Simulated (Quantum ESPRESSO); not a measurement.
# TePb: pressure against volume, fitted and tested on a withheld row

System: TePb, 1 Te and 1 Pb in the cell, space group Fm-3m. From the study “TePb (Fm-3m): from strain to phonon shift”.

Method: DFT LDA, scalar-relativistic, plane waves, GBRV ultrasoft pseudopotentials (Quantum ESPRESSO 7.5). Settings shared by all rows: cutoff 50 Ry, 8×8×8 k-mesh, fixed occupations, SCF threshold 1.00e-12 Ry. Runs of the series that gave no result are left out: uni-0.01-ph (refused).

Each row is one run; the cell is scaled evenly and the fractional positions agree within 0.0002.

Computed values, one withheld (times on 4 MPI ranks of Arm Neoverse V1, shared host):

```
volume (Å³/atom)  pressure (GPa)  time
          30.421           3.509  13 s
          31.392               ?  13 s
          32.363          -0.004  15 s
          33.334          -1.367  16 s
          34.305          -2.520  20 s
```

**Question.** Choose a law, fit it, and give the withheld pressure (volume = 31.392 Å³/atom).

**Law.** The bulk modulus is B = −dP/d ln V, and it changes with volume, so the pressure is fitted as a parabola in u = ln(V/32.363). In symbols, P = c0 + c1 u + c2 u², with pressure in GPa.

**Fit.** Least squares on 4 rows gives c0 = 2.6785e-5, c1 = -49.7477 and c2 = 112.241.

| volume (Å³/atom) | u | computed | fit | computed − fit |
| --- | --- | --- | --- | --- |
| 30.421 | -0.061883 | 3.509 | 3.5084 | 0.0006 |
| 32.363 | 0 | -0.004 | 0.0000 | -0.0040 |
| 33.334 | 0.029562 | -1.367 | -1.3725 | 0.0055 |
| 34.305 | 0.058275 | -2.520 | -2.5179 | -0.0021 |

At V = 32.363, where u = 0, the slope gives B = −dP/d ln V = 49.7 GPa. The fit crosses zero pressure at u = 5.4e-7, V = 32.36 Å³/atom.

**Prediction.** At volume = 31.392 Å³/atom, u = -0.030463, so the law predicts 1.6196 GPa. The computed value is 1.605 GPa, 0.0146 below the prediction (0.9 % of it). The row lies between fitted rows, so this is an interpolation.

[Host names and launcher messages were left out of these logs when they were recorded.]

[Logs are printed without paths, hosts, clocks, repeated set-up lines and the standing remarks that a program may print on its own settings, such as how far it seeks lower states.]

[Hosts, paths, dates, database ids (printed as entryN), source tags and the programs' standing remarks are cut or masked in the printed files.]
